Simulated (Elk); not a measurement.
**OsCl4: moments or none**

Wanted: the moments of OsCl4 and the energy gained by spin polarisation.

Program: Elk 11.2.3 (patched build). Level of theory: PBE with U = 1.88 eV on Os d; all-electron APW+lo, Dirac cores, scalar-relativistic bands. Results are calculated unless marked as measured.

## Step 1: The structure

It takes space group Cmmm (No. 65, orthorhombic). Conventional cell: a = 7.929 Å, b = 8.326 Å, c = 3.560 Å, α = 90.00°, β = 90.00°, γ = 90.00°. Nearest to Os lie 6 Cl at 2.26 to 2.38 Å. Nearest to Cl lie 2 Os at 2.38 Å. Nearest to Cl lie 1 Os at 2.26 Å. Farther neighbours and most contacts between anions are not listed.

As a file:

```cif
data_structure
_symmetry_space_group_name_H-M 'Cmmm'
_symmetry_Int_Tables_number 65
_cell_length_a 7.9290
_cell_length_b 8.3260
_cell_length_c 3.5600
_cell_angle_alpha 90.000
_cell_angle_beta 90.000
_cell_angle_gamma 90.000
_cell_volume 235.02
loop_
_atom_site_label
_atom_site_type_symbol
_atom_site_symmetry_multiplicity
_atom_site_Wyckoff_symbol
_atom_site_fract_x
_atom_site_fract_y
_atom_site_fract_z
_atom_site_occupancy
Os1 Os 2 a 0.00000 0.00000 0.00000 1
Cl1 Cl 4 j 0.50000 0.68940 0.50000 1
Cl2 Cl 4 g 0.28520 0.00000 0.00000 1
```

## Step 2: Order 1, typed as ferro +

Parallel moments need no larger cell; this start tests for a ferromagnetic state only. A Hubbard U of customary size acts on the open shell; it was not fitted to this crystal.

The last three numbers of an atom's line are a seed field in its sphere. It points against the wanted moment and shrinks by the factor reducebf each loop.

Input file elk.in:

```
tasks
  0

xctype
  20

rgkmax
  7.0

nempty
  12

swidth
  0.002

reducebf
  0.6

epsengy
  1e-05

maxscl
  100

lmaxi
  2

spinpol
  .true.

sppath
  './'

avec
  7.49181922108 -7.86692985682 0.00000000000
  7.49181922108 7.86692985682 0.00000000000
  0.00000000000 0.00000000000 6.72742500367

atoms
  2
  'Os.in'
  1
  0.0000000000 0.0000000000 0.0000000000   0.000000 0.000000 -0.300000
  'Cl.in'
  4
  0.8106000000 0.1894000000 0.5000000000   0.000000 0.000000 0.000000
  0.1894000000 0.8106000000 0.5000000000   0.000000 0.000000 0.000000
  0.2852000000 0.2852000000 0.0000000000   0.000000 0.000000 0.000000
  0.7148000000 0.7148000000 0.0000000000   0.000000 0.000000 0.000000

ngridk
  6 6 6

dft+u
  1 1
  1 2 0.069089 0.000000
```

Launch:

```sh
OMP_NUM_THREADS=2 elk
```

Numbers of over 12 decimals in the logs are rounded to 6 here.

The program printed:

```text
Warning(gndstate): core states of species 2 leak from the muffin-tin :   0.1960120163E-03
Warning(gndstate): forces or DFT+U at lmaxo under 8 : 6
  [figures from our tests cut]: type lmaxo 8 and lmaxapw 10

--- INFO.OUT ---
┌─────────────────────────┐
│ Elk code version 11.2.3 │
└─────────────────────────┘

All units are atomic (Hartree, Bohr, etc.)

┌─────────────────────────────────────────────────┐
│ Ground-state run starting from atomic densities │
└─────────────────────────────────────────────────┘

Lattice vectors :
   7.491819221      -7.866929857       0.000000000
   7.491819221       7.866929857       0.000000000
   0.000000000       0.000000000       6.727425004

Reciprocal lattice vectors :
  0.4193364203     -0.3993416378       0.000000000
  0.4193364203      0.3993416378      -0.000000000
  -0.000000000       0.000000000      0.9339658642

Unit cell volume      :    792.9967873
Brillouin zone volume :   0.3128010320

Muffin-tin inner radius fraction :   0.1000000000E-01

Nuclei treated as point charges

Species : 1 (Os)
 parameters loaded from : Os.in
 name : osmium
 nuclear charge    :   -76.00000000
 electronic charge :    76.00000000
 atomic mass :    346768.0767
 muffin-tin radius :    2.365066863
 number of radial points in muffin-tin :   1393
 inner part over the whole radius :   0.9995894752E-02
 number on inner part of muffin-tin    :    996
 approximate nuclear radius :   0.1019601503E-03
 number of mesh points to nuclear radius :    527
 atomic positions (lattice), magnetic fields (Cartesian) :
  1 :   0.00000000  0.00000000  0.00000000    0.00000000  0.00000000 -0.30000000

Species : 2 (Cl)
 parameters loaded from : Cl.in
 name : chlorine
 nuclear charge    :   -17.00000000
 electronic charge :    17.00000000
 atomic mass :    64626.86550
 muffin-tin radius :    1.858266821
 number of radial points in muffin-tin :    793
 inner part over the whole radius :   0.9925388576E-02
 number on inner part of muffin-tin    :    552
 approximate nuclear radius :   0.6305718926E-04
 number of mesh points to nuclear radius :    255
 atomic positions (lattice), magnetic fields (Cartesian) :
  1 :  -0.18940000  0.18940000  0.50000000    0.00000000  0.00000000  0.00000000
  2 :   0.18940000 -0.18940000  0.50000000    0.00000000  0.00000000  0.00000000
  3 :   0.28520000  0.28520000  0.00000000    0.00000000  0.00000000  0.00000000
  4 :  -0.28520000 -0.28520000  0.00000000    0.00000000  0.00000000  0.00000000

Total number of atoms per unit cell :    5
Total muffin-tin volume :    162.9298514
 ratio of muffin-tin to unit cell volume :   0.2054609224

Spin treatment :
 spin-polarised
 global magnetic field (Cartesian) :    0.000000000       0.000000000       0.000000000
 collinear magnetisation in z-direction

Number of Bravais lattice symmetries :    8
Number of crystal symmetries         :    8
Crystal has inversion symmetry
Real symmetric eigensolver will be used

k-point grid :      6     6     6
k-point offset :    0.000000000       0.000000000       0.000000000
k-point set is reduced with full crystal symmetry group
Total number of k-points :       52

Muffin-tin radius times maximum |G+k| :    7.000000000
 using average radius
Maximum |G+k| for APW functions       :    3.572108677
Maximum (1/2)|G+k|²                   :    6.379980199
Maximum |G| for potential and density :    12.00000000
Constant for pseudocharge density :    7
 order of it for each species :   14  14
 order of it for pair densities of each species (exact exchange by exxq0 0: 14) :   14   8
Radial integration step length :    1

G-vector grid sizes :     42    42    27
Number of G-vectors :    23187

Maximum angular momentum used for
 APW functions            :    8
 outer part of muffin-tin :    6
 inner part of muffin-tin :    2

Total nuclear charge    :   -144.0000000
Total core charge       :    86.00000000
Total valence charge    :    58.00000000
Total excess charge     :    0.000000000
Total electronic charge :    144.0000000

Effective Wigner radius, rₛ :    1.095485858

Number of empty states         :     60
Total number of valence states :    180
Total number of core states    :     86

Third-order local-orbitals added for an l without core states : T
Total number of local-orbitals :     59

Exchange-correlation functional :     20     0     0
 Perdew-Burke-Ernzerhof, Phys. Rev. Lett. 77, 3865 (1996)
 gradient requirement :    1
 generalised gradient approximation (GGA)

DFT+U calculation
 fully localised limit (FLL)
 see Phys. Rev. B 52, R5467 (1995)
 species : 1 (Os), l = 2, U =   0.06908900, J =   0.00000000

Smearing type :    3
 Fermi-Dirac
Smearing width :   0.2000000000E-02
Effective electronic temperature (K) :    631.5500496

Mixing type :    3
 Broyden mixing, J. Phys. A: Math. Gen. 17, L317 (1984)

Kohn-Sham potential initialised from atomic data

┌──────────────────────────────┐
│ Self-consistent loop started │
└──────────────────────────────┘

┌─────────────────┐
│ Loop number : 1 │
└─────────────────┘

Energies :
 Fermi                       :     0.55689028897930E-01
 sum of occupied eigenvalues :     -11671.264638607
 electron kinetic            :      21466.595745132
 core electron kinetic       :      20648.118154826
 Coulomb                     :     -40142.174570089
 Coulomb potential           :     -32562.448636076
 nuclear-nuclear             :     -1191.4503749632
 electron-nuclear            :     -45355.655498876
 Hartree                     :      6404.9313037502
 Madelung                    :     -23860.950252051
 xc potential                :     -575.34452172104
 xc effective B-field        :    -0.47629977521425E-01
 external B-field            :      0.000000
 exchange                    :     -446.20860378979
 correlation                 :     -7.323082
 DFT+U                       :     0.86059790534896E-01
 electron entropic           :    -0.14120802222690E-02
 total energy                :     -19129.025863097
 (external B-field energy excluded from total)

Density of states at Fermi energy :    111.2168061
 (states/Hartree/unit cell)

Estimated indirect band gap :   0.1422639366E-03
 from k-point 50 to k-point 32
Estimated direct band gap   :   0.1990869532E-03
 at k-point 52

Charges :
 core                        :    86.00000000
 valence                     :    58.00000000
 interstitial                :    12.36145619
 muffin-tins (core leakage)
  species : 1 (Os)
   atom 1                    :    73.13710763     (  0.6175716294E-06)
  species : 2 (Cl)
   atom 1                    :    14.54828646     (  0.1959659690E-03)
   atom 2                    :    14.54828646     (  0.1959659690E-03)
[...]
total in muffin-tins        :    1.707459471
 total moment                :    2.000043579

┌─────────────────┐
│ Loop number : 2 │
└─────────────────┘

Energies :
 Fermi                       :     0.61941371922040E-01
 sum of occupied eigenvalues :     -11671.417642699
 electron kinetic            :      21466.593112466
 core electron kinetic       :      20647.502688509
 Coulomb                     :     -40142.447173920
 Coulomb potential           :     -32562.340541507
 nuclear-nuclear             :     -1191.4503749632
 electron-nuclear            :     -45356.306769906
 Hartree                     :      6405.3099709498
 Madelung                    :     -23861.276903166
 xc potential                :     -575.56994995820
 xc effective B-field        :    -0.53089607321722E-01
 external B-field            :      0.000000
 exchange                    :     -446.23100626084
 correlation                 :     -7.322290
 DFT+U                       :     0.89712109912574E-01
 electron entropic           :    -0.10384946766122E-02
 total energy                :     -19129.318683920
 (external B-field energy excluded from total)

Density of states at Fermi energy :    82.21419846
 (states/Hartree/unit cell)

Estimated indirect band gap :   0.6584263644E-03
 from k-point 34 to k-point 38
Estimated direct band gap   :   0.3325155353E-02
 at k-point 34

Charges :
 core                        :    86.00000000
 valence                     :    58.00000000
 interstitial                :    12.34717975
 muffin-tins (core leakage)
  species : 1 (Os)
   atom 1                    :    73.12692866     (  0.6159674157E-06)
  species : 2 (Cl)
   atom 1                    :    14.56458864     (  0.1959561611E-03)
   atom 2                    :    14.56458864     (  0.1959561611E-03)
   atom 3                    :    14.69835716     (  0.1952347366E-03)
   atom 4                    :    14.69835716     (  0.1952347366E-03)
 total in muffin-tins        :    131.6528202
 total calculated charge     :    143.9983372
 total charge                :    144.0000000
 error                       :   0.1662792342E-02

Moments :
 interstitial                :   0.2747839639
 muffin-tins
  species : 1 (Os)
   atom 1                    :    1.588388727
  species : 2 (Cl)
   atom 1                    :  -0.7397127512E-03
   atom 2                    :  -0.7397127512E-03
   atom 3                    :   0.6920785588E-01
   atom 4                    :   0.6920785588E-01
 total in muffin-tins        :    1.725325013
 total moment                :    2.000108977

RMS change in Kohn-Sham potential (target) :    2.635560431     (  0.1000000000E-05)
Absolute change in total energy (target)   :   0.2928208227     (  0.1000000000E-04)

[... loops 3 to 28 left out ...]

┌──────────────────┐
│ Loop number : 29 │
└──────────────────┘

Energies :
 Fermi                       :     0.123030
 sum of occupied eigenvalues :     -11662.283301056
 electron kinetic            :      21474.383973990
 core electron kinetic       :      20648.238267994
 Coulomb                     :     -40148.580968815
 Coulomb potential           :     -32544.476930377
 nuclear-nuclear             :     -1191.4503749632
 electron-nuclear            :     -45386.453822600
 Hartree                     :      6429.3232287477
 Madelung                    :     -23876.342503627
 xc potential                :     -592.14716530610
 xc effective B-field        :    -0.43179405149578E-01
 external B-field            :      0.000000
 exchange                    :     -446.54774050245
 correlation                 :     -7.330685
 DFT+U                       :     0.106961
 electron entropic           :    -0.27252067523847E-05
 total energy                :     -19127.968461465
 (external B-field energy excluded from total)

Density of states at Fermi energy :   0.7165447698E-01
 (states/Hartree/unit cell)

Estimated indirect band gap :   0.2792719941E-01
 from k-point 13 to k-point 43
Estimated direct band gap   :   0.4096193342E-01
 at k-point 39

Charges :
 core                        :    86.00000000
 valence                     :    58.00000000
 interstitial                :    12.06895291
 muffin-tins (core leakage)
  species : 1 (Os)
   atom 1                    :    73.68781547     (  0.5756147985E-06)
  species : 2 (Cl)
   atom 1                    :    14.56011619     (  0.1955448530E-03)
   atom 2                    :    14.56011619     (  0.1955448530E-03)
   atom 3                    :    14.56149962     (  0.1960120158E-03)
   atom 4                    :    14.56149962     (  0.1960120158E-03)
 total in muffin-tins        :    131.9310471
 total calculated charge     :    143.9984122
 total charge                :    144.0000000
 error                       :   0.1587803133E-02

Moments :
 interstitial                :   0.3485173252
 muffin-tins
  species : 1 (Os)
   atom 1                    :    1.278819869
  species : 2 (Cl)
   atom 1                    :   0.2374650993E-01
   atom 2                    :   0.2374650993E-01
   atom 3                    :   0.1625310623
   atom 4                    :   0.1625310623
 total in muffin-tins        :    1.651375014
 total moment                :    1.999892339

RMS change in Kohn-Sham potential (target) :   0.8082160641E-07 (  0.1000000000E-05)
Absolute change in total energy (target)   :   0.4519952199E-05 (  0.1000000000E-04)

Convergence targets achieved

┌──────────────────┐
│ Loop number : 30 │
└──────────────────┘

Energies :
 Fermi                       :     0.123030
 sum of occupied eigenvalues :     -11662.283303500
 electron kinetic            :      21474.383975910
 core electron kinetic       :      20648.238268591
 Coulomb                     :     -40148.580971197
 Coulomb potential           :     -32544.476925958
 nuclear-nuclear             :     -1191.4503749632
 electron-nuclear            :     -45386.453831819
 Hartree                     :      6429.3232355859
 Madelung                    :     -23876.342508218
 xc potential                :     -592.14717401291
 xc effective B-field        :    -0.43179459339178E-01
 external B-field            :      0.000000
 exchange                    :     -446.54774060618
 correlation                 :     -7.330685
 DFT+U                       :     0.106961
 electron entropic           :    -0.27251313617226E-05
 total energy                :     -19127.968462022
 (external B-field energy excluded from total)

Density of states at Fermi energy :   0.7165221566E-01
 (states/Hartree/unit cell)

Estimated indirect band gap :   0.2792737642E-01
 from k-point 13 to k-point 43
Estimated direct band gap   :   0.4096175348E-01
 at k-point 39

Charges :
 core                        :    86.00000000
 valence                     :    58.00000000
 interstitial                :    12.06895290
 muffin-tins (core leakage)
  species : 1 (Os)
   atom 1                    :    73.68781562     (  0.5756151396E-06)
  species : 2 (Cl)
   atom 1                    :    14.56011616     (  0.1955448553E-03)
   atom 2                    :    14.56011616     (  0.1955448553E-03)
   atom 3                    :    14.56149958     (  0.1960120163E-03)
   atom 4                    :    14.56149958     (  0.1960120163E-03)
 total in muffin-tins        :    131.9310471
 total calculated charge     :    143.9984122
 total charge                :    144.0000000
 error                       :   0.1587803189E-02

Moments :
 interstitial                :   0.3485168946
 muffin-tins
  species : 1 (Os)
   atom 1                    :    1.278821486
  species : 2 (Cl)
   atom 1                    :   0.2374605370E-01
   atom 2                    :   0.2374605370E-01
   atom 3                    :   0.1625309275
   atom 4                    :   0.1625309275
 total in muffin-tins        :    1.651375449
 total moment                :    1.999892343

┌──────────────────────────────┐
│ Self-consistent loop stopped │
└──────────────────────────────┘

Warning : core states of species 2 leak from the muffin-tin :   0.1960120163E-03

Warning : forces or DFT+U at lmaxo under 8 : 6

Wrote STATE.OUT
```

Elapsed: 19 min, on 2 threads of Arm Neoverse V1, shared host; peak memory 0.34 GiB.

Spin moment in the muffin-tin sphere by atom:

| atom | spin moment in the muffin-tin sphere (μB) |
| --- | --- |
| Os1 | 1.28 |
| Cl2 | 0.02 |
| Cl3 | 0.02 |
| Cl4 | 0.16 |
| Cl5 | 0.16 |

This step gave:

| Item | Value |
| --- | --- |
| density of states at the Fermi level | 0.002633 states/eV/cell |
| moment between the spheres | 0.3485 μB |
| magnetization | 2.000 μB |
| final state | ferromagnetic |

After 30 cycles the largest moment stands at 1.28 μB.

(Part 1 of 2 ends here.)

[Logs and program files are shortened in this print: banners, set-up blocks, solver, clock and traceback lines can be left out without a mark of their own.]

[Logs are printed without paths, hosts, clocks, repeated set-up lines and the standing remarks that a program may print on its own settings, such as how far it seeks lower states.]

[Hosts, paths, dates, database ids (printed as entryN), source tags and the programs' standing remarks are cut or masked in the printed files.]

[Where a cell is said to come from a database of computed structures, the database is the Materials Project.]
